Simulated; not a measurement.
# MgO (Periclase, Fm-3m): mode 4 T1u against volume, fitted and tested on a withheld row

The database entry behind the starting cell differs from later determinations by our own check (about 0.1 % long), so it need not match the best structure at ambient conditions.

System: MgO (Periclase, Fm-3m), 1 O and 1 Mg in the cell. From the study “MgO (Periclase, Fm-3m): zone-centre modes under pressure”.

Method: DFT LDA, scalar-relativistic, plane waves, PAW; PAW set soft_1. Settings shared by all rows: cutoff 420 eV. These are harmonic frequencies at zero temperature: anharmonic shifts, linewidths and thermal expansion are left out. The PAW files were made for PBE; the program adapts parts of them to the functional of the run, but their partial waves stay those of PBE, an approximation that was not tested in this session. Only the zone centre was solved, so an instability at another wavevector cannot show here.

Without the LO-TO term; each mode is tracked from rest by its pattern, and modes that stay within 0.3 cm⁻¹ of each other stand once; shape and atoms are relaxed in each cell where symmetry leaves them free.

The table, with one value held back:

```tsv
volume (Å³/atom)	mode 4 T1u (cm⁻¹)
8.1028	509.6
8.2829	487.8
8.4629	?
8.643	446.2
8.823	426.4
8.9131	416.6
9.0031	407.1
9.1832	388.3
9.3632	369.9
9.5433	352.0
```

Q: What mode 4 T1u should the row at volume = 8.4629 Å³/atom hold? Fit a suitable law to the other rows.

**Law.** A mode obeys ln ω = const − γ ln V where its Grüneisen parameter γ is constant; over this range γ drifts, so a cubic in u = ln(V/8.9131) is fitted. In symbols, ln ω = c0 + c1 u + c2 u² + c3 u³, with mode 4 T1u in cm⁻¹.

**Fit.** Least squares on 9 rows gives c0 = 6.0323, c1 = -2.2939, c2 = -2.2885 and c3 = -4.0469.

```tsv
volume (Å³/atom)	ln ω	computed	fit	computed − fit
8.1028	6.2336	509.6	509.61	-0.01
8.2829	6.1899	487.8	487.75	0.05
8.643	6.1008	446.2	446.23	-0.03
8.823	6.0554	426.4	426.40	0.00
8.9131	6.0321	416.6	416.67	-0.07
9.0031	6.0091	407.1	407.08	0.02
9.1832	5.9618	388.3	388.26	0.04
9.3632	5.9132	369.9	369.91	-0.01
9.5433	5.8636	352.0	351.99	0.01
```

At u = 0 the slope gives γ = −c1 = 2.29, and γ changes by −2 c2 = 4.58 per unit of ln V.

**Prediction.** At volume = 8.4629 Å³/atom, the fit gives ln ω = 6.1456, so the law predicts 466.66 cm⁻¹. The computed value is 466.7 cm⁻¹, within one unit of its last digit of the prediction. The row lies between fitted rows, so this is an interpolation.

Measured cost of this study's runs, whether or not they are used above (LDA, MgO, 2 atoms, cutoff 420 eV), all on 4 threads of Arm Neoverse V1, shared host:

| run | k-mesh | runs | wall time |
| --- | --- | --- | --- |
| cell relaxation | 10×10×10 | 1 | 2.6 s |
| cell relaxation | 12×12×12 | 1 | 1.1 s |
| DFPT phonons and Raman tensors | 12×12×12 | 1 | 62 s |
| SCF | 12×12×12 | 9 | 0.48 to 0.96 s each |
| DFPT phonons | 12×12×12 | 9 | 4.2 to 5.9 s each |

[Logs are printed without paths, hosts, clocks, repeated set-up lines and the standing remarks that a program may print on its own settings, such as how far it seeks lower states.]

[Hosts, paths, dates, database ids (printed as entryN), source tags and the programs' standing remarks are cut or masked in the printed files.]
